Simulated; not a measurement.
# Cost against accuracy in the optics of HfTe2 (model structure)

Settings are changed, step by step, from a base run on HfTe2 (model structure). The structure is a model built here, which may or may not match a known phase.

Calculated with an electronic-structure code; DFT, PBE, plane-wave PAW, default files, scalar-relativistic, independent-particle optical response without local fields.

Report form: the programs' logs are mostly left out.

## (1) Starting point

The cell holds 3 atoms: 1 Hf and 2 Te. Its edges and angles: a = 3.894 Å, b = 3.894 Å, c = 30.842 Å, α = 90.0°, β = 90.0°, γ = 60.0°. All Ti replaced by Hf in a single layer of TiTe2. Vacuum lies along c. The height across the vacuum is the one that the program set for its solve, not the one typed.

## (2) Relaxation

Spectra hang on bond lengths, so the cell is first brought to its minimum.

This step: DFT, PBE, plane-wave PAW, default files, scalar-relativistic, relaxation.

input.yaml

```yaml
crystal:
  lattice:
    - [3.89394839, 0.0, 0.0]
    - [1.9469742, 3.37225823, 0.0]
    - [0.0, 0.0, 19.4153488]
  atoms:
    - { symbol: Hf, position: [0.33333333, 0.33333333, 0.5] }
    - { symbol: Te, position: [0.0, 0.0, 0.59067824] }
    - { symbol: Te, position: [0.66666667, 0.66666667, 0.40932176] }
  periodic: [true, true, false]
kpoints:
  mp_grid: { grid: [8, 8, 1] }
scf:
  occupations: { method: fermi_dirac, width: 0.05 }
hamiltonian:
  xc: pbe
  pseudopotentials: { kind: paw }
output:
  forces: true
  stress: true
relax:
  f_tol: 0.02
  max_steps: 50
  cell: {}
```

Started as:

```
$ dft run input.yaml --threads 4 --pin off --max-ram 8192MiB --backend cpu --events-out ev --progress --plain --runs-dir out
```

Wall time 11 s (4 threads of Arm Neoverse V2, shared host); peak memory 0.81 GiB; 43 s of CPU time.

With the open boundary the program solves in a cell lengthened to 30.8 Å along the normal; volumes below are of that cell.

Step by step:

| step | energy less that of the first step (eV) | largest force component (eV/Å) | volume (Å³) |
| --- | --- | --- | --- |
| 1 | 0.0000 | 0.4459 | 405.00 |
| 2 | 0.0155 | 0.6962 | 417.41 |
| 3 | -0.0404 | 0.0184 | 415.17 |
| 4 | -0.0447 | 0.0037 | 422.20 |
| 5* | -0.0454 | 0.0039 | 422.20 |

Relaxation steps marked * repeat the geometry before them on a plane-wave basis chosen anew for their cell, so energy and pressure can jump there. Relaxation step 2 was tried and not accepted.

Forces are held to the 12 operations that the run works with; a distortion that breaks them can't arise in this run.

| cell as run | before | after | change |
| --- | --- | --- | --- |
| a (Å) | 3.894 | 3.976 | +2.1 % |
| b (Å) | 3.894 | 3.976 | +2.1 % |

The atoms that moved most (Å, along periodic axes as changes of fractional coordinates times the final cell, across vacuum about the mean position):

| atom | dx | dy | dz | length |
| --- | --- | --- | --- | --- |
| Te2 | 0.000 | 0.000 | 0.011 | 0.011 |
| Te3 | 0.000 | 0.000 | -0.011 | 0.011 |

Final coordinates:

```xyz
3
Lattice="3.9757 0.0000 0.0000 1.9879 3.4431 0.0000 0.0000 0.0000 30.8422" Properties=species:S:1:pos:R:3
Hf    1.9879    1.1477    9.7077
Te    0.0000    0.0000   11.4797
Te    3.9757    2.2954    7.9356
```

The relaxation ends with a largest force component of 0.0039 eV/Å.

## (3) Spectrum

With the density converged, the vertical transitions are summed over the zone.

This step: DFT, PBE, plane-wave PAW, default files, scalar-relativistic, independent-particle optical response without local fields.

input.yaml

```yaml
crystal:
  lattice:
    - [3.9757471343, -2.9e-09, 0.0]
    - [1.9878735697, 3.4430980158, 0.0]
    - [0.0, 0.0, 18.54]
  atoms:
    - { symbol: Hf, position: [0.3333333333, 0.3333333333, 0.5] }
    - { symbol: Te, position: [0.0, 0.0, 0.595579289] }
    - { symbol: Te, position: [0.6666666667, 0.6666666667, 0.404420711] }
kpoints:
  mp_grid: { grid: [10, 10, 1] }
scf:
  occupations: { method: fermi_dirac, width: 0.1 }
hamiltonian:
  xc: pbe
  pseudopotentials: { kind: paw }
output:
  optics:
    e_range: [0, 12]
    de: 0.05
    sigma: 0.15
    drude_damping: 0.1
    nscf_kmesh: { grid: [18, 18, 1] }
    bands: { spectra_wanted_up_to: 12 }
```

The job ended after 72 s (4 threads; peak memory 1.5 GiB; 4.6 min of CPU time).

Numbers from this step:

```
strongest absorbance peak                           : 4.275 eV
peak absorbance                                     : 20.42 %
bands summed                                        : 82
spectra valid up to                                 : 18.47 eV
program's estimate of the k-sum error in Im epsilon : 0.08 %
electrons in the f-sum                              : 27.61
```

The absorbance of the free sheet, E ∥ x or y by photon energy; read off at these points:

photon energy (eV), absorbance of the free sheet, E ∥ x or y (%) and a bar:
```
    0.500        1.9 #
    0.750        1.4 
    1.000        6.8 #########
    1.250       18.7 ############################
    1.500       10.2 ##############
    1.750        5.3 ######
    2.000        3.4 ###
    2.250        2.7 ##
    2.500        3.2 ###
    2.750        3.9 ####
    3.000        4.2 ####
    3.250        4.5 #####
    3.500        6.9 #########
    3.750        8.3 ###########
    4.000        8.9 ############
    4.250       20.3 ##############################
    4.500       13.7 ####################
    4.750       12.6 ##################
    5.000       14.7 #####################
    5.250       16.7 ########################
    5.300       16.8 #########################
    5.500       12.8 ##################
    5.750       14.7 #####################
    5.850       15.5 ######################
    6.000       14.3 #####################
    6.250        9.8 #############
    6.500        9.9 ##############
    6.750       11.4 ################
    7.000       11.7 ################
    7.150       12.4 ##################
    7.250       11.8 #################
    7.500       10.7 ###############
    7.750       12.3 #################
    8.000       11.1 ###############
    8.250        9.3 ############
    8.500        9.1 ############
    8.750        9.4 #############
    9.000        8.0 ##########
    9.250        9.3 #############
    9.500        9.5 #############
    9.750        8.9 ############
   10.000        6.9 #########
   10.250        6.6 ########
   10.500        6.8 #########
   10.750        5.9 #######
   11.000        5.9 #######
   11.250        5.4 ######
   11.500        5.4 ######
   11.750        5.5 #######
   12.000        4.8 #####
```

## (4) Functional PBEsol

The cell stays as it is, so only the potential changes with the functional.

This step: DFT, PBEsol, plane-wave PAW, default files, scalar-relativistic, independent-particle optical response without local fields.

Changes to input.yaml since step 3:

```diff
@@ -14,3 +14,3 @@
 hamiltonian:
-  xc: pbe
+  xc: pbesol
   pseudopotentials: { kind: paw }
```

Wall time 71 s (4 threads); peak memory 1.5 GiB; 4.5 min of CPU time.

Numbers from this step:

```
strongest absorbance peak : 4.253 eV
peak absorbance           : 20.31 %
bands summed              : 81
spectra valid up to       : 18.30 eV
electrons in the f-sum    : 27.45
```

The runs together. The absorbance of the free sheet by photon energy; read off at these points:

| photon energy (eV) | base run (%) | functional PBEsol (%) |
| --- | --- | --- |
| 0.500 | 1.87 | 2.12 |
| 0.750 | 1.42 | 1.58 |
| 1.000 | 6.78 | 8.40 |
| 1.200 | 17.9 | 18.5 |
| 1.250 | 18.7 | 18.5 |
| 1.500 | 10.2 | 9.28 |
| 1.750 | 5.35 | 4.92 |
| 2.000 | 3.40 | 3.21 |
| 2.250 | 2.68 | 2.69 |
| 2.500 | 3.16 | 3.29 |
| 2.750 | 3.92 | 4.06 |
| 3.000 | 4.17 | 4.17 |
| 3.250 | 4.46 | 4.69 |
| 3.500 | 6.87 | 7.28 |
| 3.750 | 8.30 | 7.94 |
| 4.000 | 8.88 | 9.57 |
| 4.250 | 20.3 | 20.3 |
| 4.500 | 13.7 | 13.5 |
| 4.750 | 12.6 | 12.7 |
| 5.000 | 14.7 | 14.8 |
| 5.250 | 16.7 | 16.8 |
| 5.300 | 16.8 | 16.8 |
| 5.500 | 12.8 | 12.5 |
| 5.750 | 14.7 | 15.1 |
| 5.850 | 15.5 | 15.7 |
| 6.000 | 14.3 | 14.4 |
| 6.250 | 9.79 | 9.66 |
| 6.500 | 9.92 | 10.0 |
| 6.750 | 11.4 | 11.6 |
| 7.000 | 11.7 | 11.7 |
| 7.150 | 12.4 | 12.5 |
| 7.250 | 11.8 | 11.8 |
| 7.500 | 10.7 | 10.7 |
| 7.750 | 12.3 | 12.0 |
| 8.000 | 11.1 | 10.8 |
| 8.250 | 9.25 | 9.02 |
| 8.500 | 9.12 | 9.08 |
| 8.750 | 9.41 | 9.62 |
| 9.000 | 7.97 | 7.77 |
| 9.250 | 9.34 | 9.20 |
| 9.500 | 9.54 | 9.23 |
| 9.750 | 8.88 | 8.64 |
| 10.000 | 6.90 | 6.69 |
| 10.250 | 6.57 | 6.43 |
| 10.500 | 6.78 | 6.51 |
| 10.750 | 5.89 | 5.73 |
| 11.000 | 5.88 | 5.74 |
| 11.250 | 5.36 | 5.34 |
| 11.500 | 5.43 | 5.30 |
| 11.750 | 5.52 | 5.38 |
| 12.000 | 4.75 | 4.76 |

The strongest peak goes from 4.27 to 4.25 eV, at about the same cost.

## (5) Another setting tried

In this try the input is made faulty on purpose, to show what that does.

This step: DFT, PBE, plane-wave PAW, default files, scalar-relativistic, independent-particle optical response without local fields.

Changes to input.yaml since step 4:

```diff
@@ -13,4 +13,5 @@
   occupations: { method: fermi_dirac, width: 0.1 }
+  max_iter: 60
 hamiltonian:
-  xc: pbesol
+  xc: pbe
   pseudopotentials: { kind: paw }
@@ -20,3 +21,3 @@
     de: 0.05
-    sigma: 0.15
+    sigma: "0.1 ev"
     drude_damping: 0.1
```

Elapsed: 0.02 s, on 4 threads; peak memory 0.023 GiB.

The run ended with an error.

The program's message: “Error: YAML parse error: error: line 22 column 12: unknown unit factor `ev` — a unit is read by its exact case: `eV` is a unit here, `ev` is not”

The change that led to it: output.optics.sigma = "0.1 ev".

The base run's input doesn't have this fault.

## (6) Line width, 0.03 eV

The broadening is typed; it stands in for lifetimes and for the finite mesh, and it sets peak heights.

Changes to input.yaml since step 5:

```diff
@@ -13,3 +13,2 @@
   occupations: { method: fermi_dirac, width: 0.1 }
-  max_iter: 60
 hamiltonian:
@@ -21,3 +20,3 @@
     de: 0.05
-    sigma: "0.1 ev"
+    sigma: 0.03
     drude_damping: 0.1
```

The job ended after 75 s (4 threads; peak memory 1.4 GiB; 4.7 min of CPU time).

This step gave:

* strongest absorbance peak: 4.251 eV
* peak absorbance: 28.05 %
* bands summed: 80
* spectra valid up to: 18.17 eV
* program's estimate of the k-sum error in Im epsilon: 0.35 %
* electrons in the f-sum: 27.22

The absorbance of the free sheet has structure finer than the step of the table below, so its rows give means over 0.25 eV, whole bins alone (the curve runs from 0.3 to 12 eV). Peaks (eV: height): base run 1.250: 18.7, 4.250: 20.3, 5.300: 16.8, 5.850: 15.5, 7.150: 12.4; line width, 0.03 eV 1.250: 25.5, 3.700: 11.2, 4.250: 28.0, 5.350: 19.5, 5.800: 18.2, 7.200: 14.8, 7.900: 12.9.

The runs together. The absorbance of the free sheet by photon energy; means over each step:

| photon energy (eV) | base run (%) | line width, 0.03 eV (%) |
| --- | --- | --- |
| 0.50 | 2.00 | 1.73 |
| 0.75 | 1.64 | 1.38 |
| 1.00 | 7.52 | 6.27 |
| 1.25 | 17.1 | 19.4 |
| 1.50 | 10.7 | 9.37 |
| 1.75 | 5.48 | 5.14 |
| 2.00 | 3.44 | 3.33 |
| 2.25 | 2.75 | 2.62 |
| 2.50 | 3.17 | 3.17 |
| 2.75 | 3.90 | 3.93 |
| 3.00 | 4.16 | 4.18 |
| 3.25 | 4.58 | 4.37 |
| 3.50 | 6.87 | 6.79 |
| 3.75 | 8.13 | 8.46 |
| 4.00 | 9.81 | 7.93 |
| 4.25 | 18.7 | 20.8 |
| 4.50 | 14.3 | 12.9 |
| 4.75 | 12.8 | 12.6 |
| 5.00 | 14.7 | 14.7 |
| 5.25 | 16.3 | 17.0 |
| 5.50 | 13.3 | 12.1 |
| 5.75 | 14.4 | 14.9 |
| 6.00 | 14.1 | 14.4 |
| 6.25 | 10.1 | 9.44 |
| 6.50 | 9.99 | 9.83 |
| 6.75 | 11.3 | 11.4 |
| 7.00 | 11.8 | 11.7 |
| 7.25 | 11.6 | 11.9 |
| 7.50 | 10.8 | 10.5 |
| 7.75 | 12.1 | 12.4 |
| 8.00 | 11.1 | 11.1 |
| 8.25 | 9.36 | 9.18 |
| 8.50 | 9.14 | 9.13 |
| 8.75 | 9.30 | 9.52 |
| 9.00 | 8.22 | 7.69 |
| 9.25 | 9.18 | 9.47 |
| 9.50 | 9.55 | 9.46 |
| 9.75 | 8.73 | 8.98 |
| 10.00 | 6.98 | 6.82 |
| 10.25 | 6.62 | 6.55 |
| 10.50 | 6.72 | 6.80 |
| 10.75 | 5.94 | 5.83 |
| 11.00 | 5.82 | 5.94 |
| 11.25 | 5.42 | 5.31 |
| 11.50 | 5.43 | 5.43 |
| 11.75 | 5.48 | 5.55 |

The strongest peak goes from 4.27 to 4.25 eV, at about the same cost.

## (7) Coarser mesh, 9×9×1

The spectrum is a sum over the zone, so the mesh is the first thing to converge.

Changes to input.yaml since step 6:

```diff
@@ -20,5 +20,5 @@
     de: 0.05
-    sigma: 0.03
+    sigma: 0.15
     drude_damping: 0.1
-    nscf_kmesh: { grid: [18, 18, 1] }
+    nscf_kmesh: { grid: [9, 9, 1] }
     bands: { spectra_wanted_up_to: 12 }
```

The job ended after 37 s (4 threads; peak memory 1 GiB; 2.3 min of CPU time).

Read-outs, printed or worked out from the files:

- strongest absorbance peak: 4.275 eV
- peak absorbance: 20.42 %
- bands summed: 82
- spectra valid up to: 18.47 eV
- program's estimate of the k-sum error in Im epsilon: 0.09 %
- electrons in the f-sum: 27.62

The absorbance of the free sheet has structure finer than the step of the table below, so its rows give means over 0.5 eV, whole bins alone (the curve runs from 0.3 to 12 eV). Peaks (eV: height): base run 1.25: 18.7, 4.25: 20.3, 5.30: 16.8, 5.85: 15.5, 7.15: 12.4; coarser mesh, 9×9×1 1.25: 18.7, 4.25: 20.3, 5.30: 16.8, 5.85: 15.5, 7.15: 12.4.

The runs together. Absorbance of the free sheet against photon energy; means over each step:

| photon energy (eV) | base run (%) | coarser mesh, 9×9×1 (%) |
| --- | --- | --- |
| 1.0 | 8.48 | 8.48 |
| 1.5 | 11.2 | 11.3 |
| 2.0 | 3.58 | 3.58 |
| 2.5 | 3.20 | 3.20 |
| 3.0 | 4.16 | 4.16 |
| 3.5 | 6.78 | 6.78 |
| 4.0 | 11.3 | 11.3 |
| 4.5 | 15.1 | 15.1 |
| 5.0 | 14.7 | 14.7 |
| 5.5 | 14.2 | 14.2 |
| 6.0 | 13.6 | 13.6 |
| 6.5 | 10.2 | 10.2 |
| 7.0 | 11.8 | 11.8 |
| 7.5 | 11.2 | 11.2 |
| 8.0 | 11.0 | 11.0 |
| 8.5 | 9.19 | 9.19 |
| 9.0 | 8.61 | 8.61 |
| 9.5 | 9.47 | 9.48 |
| 10.0 | 7.18 | 7.18 |
| 10.5 | 6.58 | 6.58 |
| 11.0 | 5.75 | 5.75 |
| 11.5 | 5.42 | 5.43 |

The strongest peak stays at 4.27 eV, in 51 % of the base run's time.

## (8) Spin-orbit coupling

Spin-orbit coupling splits p, d and f bands, most on heavy atoms, and doubles the states to solve for.

This step: DFT, PBE, plane-wave PAW, default files, with spin-orbit coupling, independent-particle optical response without local fields.

Changes to input.yaml since step 7:

```diff
@@ -15,3 +15,6 @@
   xc: pbe
-  pseudopotentials: { kind: paw }
+  pseudopotentials: { kind: paw_fr }
+magnetization:
+  noncollinear: true
+  spin_orbit: true
 output:
@@ -22,3 +25,3 @@
     drude_damping: 0.1
-    nscf_kmesh: { grid: [9, 9, 1] }
+    nscf_kmesh: { grid: [18, 18, 1] }
     bands: { spectra_wanted_up_to: 12 }
```

Run time: 15 min. Hardware: 4 threads; peak memory 4 GiB.

Read-outs, printed or worked out from the files:

* strongest absorbance peak: 1.150 eV
* peak absorbance: 17.81 %
* bands summed: 162
* spectra valid up to: 18.21 eV
* electrons in the f-sum: 27.38

The absorbance of the free sheet has structure finer than the step of the table below, so its rows give means over 0.5 eV, whole bins alone (the curve runs from 0.3 to 12 eV). Peaks (eV: height): base run 1.25: 18.7, 4.25: 20.3, 5.30: 16.8, 5.85: 15.5, 7.15: 12.4; spin-orbit coupling 0.50: 3.94, 1.15: 17.8, 4.25: 16.9, 5.30: 16.8, 6.00: 14.5, 7.25: 12.3.

The runs together. Table of absorbance of the free sheet by photon energy; means over each step:

| photon energy (eV) | base run (%) | spin-orbit coupling (%) |
| --- | --- | --- |
| 1.0 | 8.48 | 10.5 |
| 1.5 | 11.2 | 7.62 |
| 2.0 | 3.58 | 4.68 |
| 2.5 | 3.20 | 3.88 |
| 3.0 | 4.16 | 4.51 |
| 3.5 | 6.78 | 7.13 |
| 4.0 | 11.3 | 11.3 |
| 4.5 | 15.1 | 14.1 |
| 5.0 | 14.7 | 13.9 |
| 5.5 | 14.2 | 14.2 |
| 6.0 | 13.6 | 13.7 |
| 6.5 | 10.2 | 10.7 |
| 7.0 | 11.8 | 11.6 |
| 7.5 | 11.2 | 11.5 |
| 8.0 | 11.0 | 11.3 |
| 8.5 | 9.19 | 9.34 |
| 9.0 | 8.61 | 8.52 |
| 9.5 | 9.47 | 8.42 |
| 10.0 | 7.18 | 7.52 |
| 10.5 | 6.58 | 6.66 |
| 11.0 | 5.75 | 5.82 |
| 11.5 | 5.42 | 5.43 |

The strongest peak, at 4.27 eV before, now lies at 1.15 eV (another peak of like height takes the lead), at 12 times the base run's time.

## (9) Cost and result

Missteps, static runs and runs along another axis are left out of this table.

Times are for 4 threads of Arm Neoverse V2, shared host. The runs compared:

| no. | run | strongest absorbance peak (eV) | time | memory (GiB) |
| --- | --- | --- | --- | --- |
| 1 | spectrum | 4.275 | 72 s | 1.5 |
| 2 | functional PBEsol | 4.253 | 71 s | 1.5 |
| 3 | line width, 0.03 eV | 4.251 | 75 s | 1.4 |
| 4 | coarser mesh, 9×9×1 | 4.275 | 37 s | 1.0 |
| 5 | spin-orbit coupling | 1.150 | 15 min | 4.0 |

## (10) What came out

```yaml
strongest_absorbance_peak: 4.27 eV
peak_absorbance: 20.4 %
```

In words: In the base run the highest peak of the absorbance, the carriers’ rise at the lowest energies apart, is 20.4 % of normally incident light, at 4.27 eV (E ∥ x, up to 12 eV). The carriers' damping of 0.1 eV is typed, not computed; it shapes the response at the lowest energies. Spin-orbit coupling is left out of the base run although heavy atoms are present. In the base run the cell is 18.5 Å high, and the in-plane polarisability is (ε − 1) times that height over 4π; a run in another cell uses its own height. The Fermi-Dirac width of 0.1 eV acts as an electron temperature of 1200 K in the carriers' term.

[Logs are printed without paths, hosts, clocks, repeated set-up lines and the standing remarks that a program may print on its own settings, such as how far it seeks lower states.]

[Hosts, paths, dates, database ids (printed as entryN), source tags and the programs' standing remarks are cut or masked in the printed files.]
